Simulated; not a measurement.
**Hf (hcp) as a reference phase**

Wanted: Hf (hcp) at rest, in the settings of the defect cells.

Calculated with an electronic-structure code; plane-wave PAW DFT, PBE; relaxation of a reference phase for chemical potentials; PAW set soft_1.

### 1. The structure

The structure is hexagonal, space group P6_3/mmc (No. 194). The conventional cell has a = 3.197 Å, b = 3.197 Å, c = 5.058 Å, α = 90.00°, β = 90.00°, γ = 120.00°. Nearest to Hf lie 12 Hf at 3.13 to 3.20 Å.

### 2. Reference phase

Lattice and positions are set free, within the symmetry that the program keeps.

Contents of pbe/input.yaml:

```yaml
crystal:
  lattice:
    - [3.1967, 0.0, 0.0]
    - [-1.59835, 2.7684234083, 0.0]
    - [0.0, 0.0, 5.0578]
  atoms:
    - { symbol: Hf, position: [0.3333333333, 0.6666666667, 0.25] }
    - { symbol: Hf, position: [0.6666666667, 0.3333333333, 0.75] }
basis:
  ecutwfc: 420
  xc_grid: 2
hamiltonian:
  xc: pbe
  pseudopotentials: { kind: paw, paw: { folder: soft_1 } }
kpoints:
  mp_grid: { grid: [14, 14, 8] }
scf:
  occupations: { method: fermi_dirac, width: 0.05 }
  max_iter: 150
output:
  forces: true
  stress: true
relax:
  f_tol: 0.01
  max_steps: 60
  cell: {}
checkpoint:
  write: "../pbe.run"
  compress: false
  write_wavefunctions: false
  write_every: 100000
```

Command:

```bash
$ dft run input.yaml --threads 2 --pin off --max-ram 7536MiB --backend cpu --events-out ev --progress --plain --runs-dir out
```

Numbers of over 12 decimals in the logs are rounded to 6 here.

Output:

```text
[... repeated set-up lines and file paths are left out, and long positions are rounded to six places ...]
Engine: dft, aarch64-unknown-linux-gnu
Pseudopotentials: kind: paw
Pseudopotential: Hf, paw, valence charge 26, recommended cutoff 420 eV (normal), soft_1/Hf.paw
Functional definition: PBE
  parameter kappa = 0.804
  parameter beta = 0.066725
  exchange = pbe_x(kappa = kappa, mu = beta*pi^2/3)
  correlation = pbe_c(beta = beta)
Crystal: 2 atoms, lattice volume = 44.761 Å³
Basis set: ecut = 420 eV, 881 PW (Γ), exchange–correlation on 48×48×72 points (8 copies of the dense FFT grid, shifted against one another)
Bands: 32, of which v1, the nominal top of the filled ones, is band 26 counted from 1 (25 counted from 0)
Symmetry: 24 space group operations
Space group: P63/mmc (ITA 194), of the structure as read, at distance tolerance 3.6e-5 Å
k-points: 120 of 1568
Non-local potential: Hf, projectors of the file, l = 0: 3, l = 1: 2, l = 2: 2, l = 3: 3
PAW form: soft (Blöchl's): semilocal exchange-correlation on the pseudo side does not see the compensation charge
PAW one-centre angular grid: Hf, 590 points (default); XC on 64 Gauss nodes
Initial density: superposition of atomic densities (chi_scale 0.1, normalization cell)
Initial wavefunctions: pseudopotential atomic-orbital guess
Functional: x = pbe(κ = 0.804, μ = 0.219515), c = pbe(β = 0.066725)
SCF iter   1: F=—  HF=-31444.641052 eV  |F-HF|=—  |Δ(HF+E_count)|=         —  Δρ=3.56e-2  dr2=6.86e-1  ethr=3.10e-3  ⟨swp⟩=5.5  Hψ=13682  notcnv=0
preconditioner: auto → Kerker (q_TF=auto, 2.797 Å⁻¹)  [metal: Δε(μ)=0.040 eV  Ē_g=16.920 eV  σ=0.050 eV  W_gap=0.20  n_scr=22 (ndim 8)  ℏωp=38.5 eV  f_vac=0.000  D(μ)=1.24/eV (n_scr^D=2)]
SCF iter   2: F=—  HF=-31444.511334 eV  |F-HF|=—  |Δ(HF+E_count)|=   1.30e-1  Δρ=2.29e-2  dr2=2.80e-1  ethr=1.32e-3  ⟨swp⟩=3.1  Hψ=7722  notcnv=0  defer=18
SCF iter   3: F=—  HF=-31444.466396 eV  |F-HF|=—  |Δ(HF+E_count)|=   4.49e-2  Δρ=8.98e-3  dr2=4.34e-2  ethr=5.38e-4  ⟨swp⟩=2.1  Hψ=6852  notcnv=0  defer=16
SCF iter   4: F=—  HF=-31444.419526 eV  |F-HF|=—  |Δ(HF+E_count)|=   4.69e-2  Δρ=3.28e-3  dr2=2.41e-3  ethr=8.34e-5  ⟨swp⟩=2.2  Hψ=7772  notcnv=0  defer=16
SCF iter   5: F=—  HF=-31444.420742 eV  |F-HF|=—  |Δ(HF+E_count)|=   1.22e-3  Δρ=7.75e-4  dr2=2.71e-4  ethr=4.64e-6  ⟨swp⟩=2.6  Hψ=6962  notcnv=0  defer=15
SCF iter   6: F=—  HF=-31444.420948 eV  |F-HF|=—  |Δ(HF+E_count)|=   2.06e-4  Δρ=1.62e-4  dr2=9.27e-6  ethr=5.22e-7  ⟨swp⟩=2.1  Hψ=6979  notcnv=0  defer=15
SCF iter   7: F=—  HF=-31444.420961 eV  |F-HF|=—  |Δ(HF+E_count)|=   1.31e-5  Δρ=3.93e-5  dr2=6.96e-7  ethr=1.78e-8  ⟨swp⟩=2.5  Hψ=7225  notcnv=0  defer=15
SCF iter   8: F=-31444.420961 eV  HF=-31444.420961 eV  |F-HF|=9.17e-9  |Δ(HF+E_count)|=   1.20e-9  Δρ=7.85e-6  dr2=2.79e-8  ethr=1.92e-10  ⟨swp⟩=7.0  Hψ=18521  notcnv=0
SCF 1 converged in 8 iterations: F = -31444.420961 eV  dr2 = 2.79e-8
  greatest PAW one-centre occupation: 0.999 electrons in one spin orbital (limit 2), on the Hf atom at site 1 (counted from 0), in its partial waves of l = 0
relax step   1: F+E_penalty+E_count = -31444.42096068 eV  Δ(F+E_penalty+E_count) = +0.000e0 eV  max|allowed force component| = 3.053e-16 eV/Å  Δτ_max = 0.0000 Å  P = +0.701 GPa  Ω = 44.761 Å³  (8 SCF iters, dr2 threshold 1.00e-7 eV, accepted)
[... the SCF cycles and remarks between the steps are left out from here to the last step ...]
relax step   2: F+E_penalty+E_count = -31444.42009124 eV  Δ(F+E_penalty+E_count) = +8.694e-4 eV  max|allowed force component| = 9.252e-17 eV/Å  Δτ_max = 0.0000 Å  P = -0.979 GPa  Ω = 45.469 Å³  energy of the carried Pulay correction = -2.273e-4 eV  (5 SCF iters, dr2 threshold 2.00e-7 eV, rejected (line search))
relax step   3: F+E_penalty+E_count = -31444.42151254 eV  Δ(F+E_penalty+E_count) = -5.519e-4 eV  max|allowed force component| = 6.291e-16 eV/Å  Δτ_max = 0.0000 Å  P = -0.010 GPa  Ω = 45.055 Å³  energy of the carried Pulay correction = -9.480e-5 eV  (8 SCF iters, accepted)
Initial wavefunctions: pseudopotential atomic-orbital guess (no wavefunctions were taken with the density)
iter 1 solved again at ethr=5.19e-9 eV; its pass at ethr=3.10e-3 eV (dr2=2.70e-6 eV) is discarded
SCF iter   1: F=—  HF=-31444.421538 eV  |F-HF|=—  |Δ(HF+E_count)|=         —  Δρ=2.46e-4  dr2=5.64e-7  ethr=5.19e-9  ⟨swp⟩=5.2  Hψ=30127  notcnv=0
SCF iter   2: F=—  HF=-31444.421588 eV  |F-HF|=—  |Δ(HF+E_count)|=   4.99e-5  Δρ=1.25e-4  dr2=1.54e-7  ethr=1.09e-9  ⟨swp⟩=2.1  Hψ=5625  notcnv=0
SCF iter   3: F=—  HF=-31444.421606 eV  |F-HF|=—  |Δ(HF+E_count)|=   1.81e-5  Δρ=2.33e-5  dr2=6.30e-9  ethr=2.96e-10  ⟨swp⟩=2.1  Hψ=5930  notcnv=0
SCF iter   4: F=—  HF=-31444.421607 eV  |F-HF|=—  |Δ(HF+E_count)|=   6.34e-7  Δρ=7.54e-7  dr2=8.95e-11  ethr=1.21e-11  ⟨swp⟩=3.0  Hψ=8017  notcnv=0
SCF iter   5: F=—  HF=-31444.421607 eV  |F-HF|=—  |Δ(HF+E_count)|=  2.33e-10  Δρ=1.42e-7  dr2=2.87e-12  ethr=1.00e-12  ⟨swp⟩=9.3  Hψ=24929  notcnv=0
SCF iter   6: F=-31444.421607 eV  HF=-31444.421607 eV  |F-HF|=0.00e0  |Δ(HF+E_count)|=    0.00e0  Δρ=5.71e-8  dr2=1.05e-12  ethr=1.00e-12  ⟨swp⟩=6.5  Hψ=19527  notcnv=0
SCF 4 converged in 6 iterations: F = -31444.421607 eV  dr2 = 1.05e-12
relax step   4: F+E_penalty+E_count = -31444.42160663 eV  Δ(F+E_penalty+E_count) = -9.409e-5 eV  max|allowed force component| = 6.014e-16 eV/Å  Δτ_max = 0.0000 Å  P = -0.009 GPa  Ω = 45.055 Å³  stress off target by 2.31e-2 GPa  SCF on the basis re-selected at this cell (its energy is not comparable with the rows above)  (6 SCF iters)
basis re-selected at this cell: Δ(F+E_penalty+E_count) = -9.409e-5 eV, ΔP = +0.001 GPa vs the last step (what re-selecting the basis moved, of the pressure what is left beyond the Pulay correction that the steps carried, after the strain that the cell walked [...]
SCF converged after 6 iterations
Free energy (F): -31444.421607 eV
Harris-Foulkes:  -31444.421607 eV  (|F-HF|=0.00e0)
Internal energy: -31444.410578 eV  (E = F + TS)
E sigma→0 (E₀):  -31444.416092 eV
Entropy (-TS):   -0.011028 eV (-5.514 meV/atom)
Fermi energy:    18.024366 eV
--- Per-component energies (eV) ---
  E_band       = -26.441980
  E_kinetic    = 817.349419
  E_local      = -12663.319016  (includes V_loc(G=0)·N_el)
  E_nonlocal   = 115.734832
  E_hartree    = 6164.465885
  E_xc         = -533.079156
  E_vxc        = -509.491340  (∫ρ·V_xc dr)
  E_paw        = -15392.697108  (= ΣΔE_a)
  E_vpaw       = -115.647931  (= ΣTr[D̂ρ^β])
  E_aug_tail   = 0.000158  (compensation charges beyond the density's cutoff)
  E_ewald      = -9952.865590
  E_smearing   = -0.011028  (= −TS)
  E_closure    = 0.000000  (closes the sum)
  Σ components = -31444.421607   (vs F -31444.421607, Δ=0.00e0)
--- Forces (eV/Å), atoms counted from 1 ---
  atom   1  Hf     0.00000000     0.00000000    -0.00000000
  atom   2  Hf     0.00000000    -0.00000000     0.00000000
  max |Σ_I F_I| component: 2.22e-16 eV/Å
--- Stress (GPa, compression-positive) ---
       -0.002043       0.000000       0.000000
        0.000000      -0.002043      -0.000000
        0.000000      -0.000000      -0.023122
  P = ⅓ Tr σ = -0.0091 GPa (-0.091 kbar)
--- Relaxed structure (3 steps of the walk, 2 accepted, 1 SCFs on fresh bases) ---
  F+E_penalty+E_count = -31444.42160663 eV   max|allowed force component| = 6.014e-16 eV/Å   (the final SCF, on the basis selected at the relaxed cell)
  cell:  # Å, volume = 45.0548 Å³
    - [3.204848, 0.0, 0.0]
    - [-1.602424, 2.775480, 2.0539493930566243e-19]
    - [0.0, 3.7524842511799275e-19, 5.065187]
  atoms:
    - { symbol: Hf, position: [0.333333, 0.666667, 0.25] }
    - { symbol: Hf, position: [0.666667, 0.333333, 0.75] }
```

Elapsed: 22 s, on 2 threads of Arm Neoverse V2, shared host; peak memory 0.41 GiB; 36 s of CPU time.

Relaxation path:

```tsv
step	energy less that of the first step (eV)	largest force component (eV/Å)	pressure (GPa)	volume (Å³)
1	0.0000	0.0000	0.70	44.76
2	0.0009	0.0000	-0.98	45.47
3	-0.0006	0.0000	-0.01	45.05
4*	-0.0006	0.0000	-0.01	45.05
```

Relaxation steps marked * repeat the geometry before them on a plane-wave basis chosen anew for their cell, so energy and pressure can jump there. Relaxation step 2 was tried and not accepted.

The run keeps the 24 symmetry operations that it works with, so distortions that break them were not tested.

```tsv
conventional cell, symmetrised	before	after	change
a (Å)	3.197	3.205	+0.3 %
b (Å)	3.197	3.205	+0.3 %
c (Å)	5.058	5.065	+0.1 %
volume (Å³/atom)	22.38	22.53	+0.7 %
```

The relaxed structure:

```xyz
2
Lattice="3.2048 0.0000 0.0000 -1.6024 2.7755 0.0000 0.0000 0.0000 5.0652" Properties=species:S:1:pos:R:3 pbc="T T T"
Hf    0.0000    1.8503    1.2663
Hf    1.6024    0.9252    3.7989
```

Numbers from this step:

```
energy per atom on the program's zero : -15722.2080 eV
```

The relaxation ends with a pressure of -0.01 GPa.

### 3. Summary of results

* volume per atom, start and end: 22.38 and 22.53 Å³
* cell vectors at the end, lengths: 3.205, 3.205, 5.065 Å

**Reading.** The cell grew by 0.7 % in volume. The energy per atom is on the program's own zero and has a meaning only in differences between runs alike.

[Logs are printed without paths, hosts, clocks, repeated set-up lines and the standing remarks that a program may print on its own settings, such as how far it seeks lower states.]

[Elemental Th, Pa, Ac and Ra were run at their measured lattice, without relaxation.]

[Hosts, paths, dates, database ids (printed as entryN), source tags and the programs' standing remarks are cut or masked in the printed files.]
